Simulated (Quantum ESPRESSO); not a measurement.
# Reciprocal-lattice vectors, real-space grid and wave-function memory for a plane-wave calculation of CoTe₂

Before a plane-wave calculation is started, its size can be found from the unit cell, the two energy cutoffs and the number of states. We derive the counts and apply them to orthorhombic CoTe₂ in the marcasite structure, with six atoms in the cell.

## From a cutoff to a number of vectors

A periodic function is expanded in plane waves exp(iG·r), and the expansion is cut where the kinetic energy of a wave exceeds a chosen limit E:

ħ²G²/2m₀ ≤ E

The vectors kept fill a sphere of radius G = √(E/(ħ²/2m₀)). Each reciprocal-lattice vector owns a volume (2π)³/V, where V is the volume of the cell. Dividing the volume of the sphere by this share gives

N = VG³/6π²

The approximation is to replace a count of lattice points by a volume. Points near the surface fall in or out one by one, so the true count scatters about N, relatively less for a large cell.

For a wave function at k the condition applies to |k + G|. This shifts the sphere against the lattice and changes the count slightly from one k-point to the next. N is the average.

The density contains products of a wave function with a conjugate. Two vectors of length up to G_c differ by at most 2G_c, so these products need

E_ρ = 4E_c

Ultrasoft and PAW methods add augmentation charges near the nuclei. These can vary more sharply than the smooth wave functions. Ultrasoft potentials therefore usually need a larger ratio E_ρ/E_c, whereas many PAW potentials work with a ratio of 4; a test with the potentials in hand decides. Since N grows as E³ᐟ², the two counts are related by

N_pw = N_G/(E_ρ/E_c)³ᐟ²

## From the sphere to a grid

Along the cell vector a_i, every reciprocal-lattice vector satisfies G·a_i = 2πm_i with an integer m_i. Because G·a_i cannot exceed G_ρ|a_i| in size,

|m_i| ≤ G_ρ|a_i|/2π

The indices from −m_i to +m_i require 2m_i + 1 grid points. This number is raised to a product of small primes, for which the fast Fourier transform is efficient.

## The numbers for CoTe₂

Starting structures of one or more of the runs came from the Crystallography Open Database.

| quantity | symbol | value | unit | origin |
| --- | --- | --- | --- | --- |
| volume of the cell | V | 129.6 | Å³ | from the cell |
| length of cell vector 1 | ∣a_1∣ | 5.301 | Å | from the cell |
| length of cell vector 2 | ∣a_2∣ | 6.298 | Å | from the cell |
| length of cell vector 3 | ∣a_3∣ | 3.882 | Å | from the cell |
| cutoff of the wave functions | E_c | 544.2 | eV | setting of the run |
| cutoff of the density | E_ρ | 3810 | eV | setting of the run |
| potentials | set | GBRV 1.5 LDA | – | setting of the run |
| states at each k-point | N_b | 42 | – | computed [1] |
| irreducible k-points | N_k | 64 | – | computed [1] |
| spin channels | N_s | 2 | – | setting of the run |
| hardware | host | Intel(R) Xeon(R) Platinum 8488C (Sapphire Rapids), 4 processes in 4 pools of k-points | – | computed [1] |

[1] Computed: Quantum ESPRESSO 7.5, DFT, LDA, plane waves with GBRV 1.5 LDA potentials, no spin-orbit coupling.

Constants: ħ^2/2m_0 = 3.81 eV Å².

The ratio of the cutoffs is

E_ρ/E_c = 3810 eV / 544.2 eV = 7.00

This is above 4, as is usual with ultrasoft potentials. The radius of the density sphere is

G_ρ = √(3810 eV / 3.81 eV Å²) = 31.623 Å⁻¹

and the number of vectors in it is

N_G = 129.6 Å³ × (31.623 Å⁻¹)³/(6π²) = 4.098×10⁶/(6π²) = 69210

The wave functions need far fewer plane waves at each k-point:

N_pw = 69210/7.00³ᐟ² = 3740

The bounds on the three indices are

m₁: 31.623 × 5.301/(2π) = 26.68

m₂: 31.623 × 6.298/(2π) = 31.70

m₃: 31.623 × 3.882/(2π) = 19.54

We take the integer part of each, double it and add one, which gives 53, 63 and 39. The next numbers with no prime factor above 5 are

n₁ = 54, n₂ = 64, n₃ = 40

The points are about 0.1 Å apart in all three directions. The density sphere fills a share

f = 69210/(54 × 64 × 40) = 0.501

of the grid. A sphere takes up π/6, or about 0.52, of the box that just encloses it, so rounding up the grid has wasted little. A skewed cell would waste more.

The table lists the 42 states as computed, but their number is an input of the run, and the storage is proportional to it. A complex coefficient in double precision takes 16 bytes. For one k-point and one spin, the wave functions occupy

16 × 3740 × 42 = 2.513×10⁶ bytes

With 64 k-points, two spin channels and 2²⁰ bytes in a MiB, the total is

M_ψ = 2.513×10⁶ × 64 × 2/2²⁰ = 307 MiB

## Against the program's own figures

The reference is a run of Quantum ESPRESSO with the same cell and cutoffs.

| quantity | by hand | reference | unit | hand value less reference |
| --- | --- | --- | --- | --- |
| vectors of the density, against the program's count | 69210 | 69181 (a) | – | +29 (+0.0 %) |
| grid along vector 1, against the grid used | 54 | 54 (a) | – | 0 |
| grid along vector 2, against the grid used | 64 | 64 (a) | – | 0 |
| grid along vector 3, against the grid used | 40 | 40 (a) | – | 0 |
| wave functions, beside the peak memory of the run | 307 | 1000 (a) | MiB | −693 (−69 %) |

(a) Full calculation, as in [1].

The vector count agrees to better than 0.1%. A difference this small is within what can be expected when a count of lattice points is replaced by a volume. The grid is the same in all three directions. These agreements confirm the counting; they do not show that the cutoffs are high enough for a converged energy or force.

The memory row sets a part beside a whole, and the table does not say whether the peak is that of one process or the sum over all four. The wave functions come to 693 MiB less than the peak, which also includes grids, augmentation tables, the history used in mixing the density, and work arrays. One complex array on the full grid takes only about 2 MiB, so a few such arrays cannot account for the difference. The run used four processes, each with its own group of k-points. Such a division shares out the wave functions but repeats the grids and tables in every process. If the peak is a sum, the repeated storage enters it four times and may make up much of the remainder. If the peak belongs to one process, the repetition explains nothing, and the wave functions to set beside it are only about 307/4 = 77 MiB. How the remainder divides among these items is not settled by the comparison. Wave functions may also be kept on disk, so the 307 MiB need not all be present at the peak.

## What the estimate is good for

For this cell and these cutoffs, the density needs about 69 thousand vectors and a 54 × 64 × 40 grid, and a complete set of wave functions takes 307 MiB. The first two results can be relied on for planning. The third is the storage for the wave functions, and is too small to serve as a memory request for the job.

The two cutoffs also carry different costs. Raising E_ρ alone adds work on the grid. Raising E_c enlarges every matrix operation on the wave functions, and 10% more E_c adds about 15% to their storage.

The next better calculation would be an inventory for each process, adding the grids, tables, mixing history and work arrays to the wave functions actually held in memory. With all wave functions in memory, the sum over the four processes would lie above M_ψ; storing them on disk would act the other way. To test such an inventory against a measured peak, one must know whether that peak is for one process or for all.

Cost of the run (Quantum ESPRESSO's pw.x, SCF, LDA, spin-polarised, CoTe2, 6 atoms, k-mesh 6×6×6, cutoff 544.2 eV): 2.3 min of wall time on 4 MPI ranks of Intel Xeon Platinum 8488C (Sapphire Rapids), shared host.
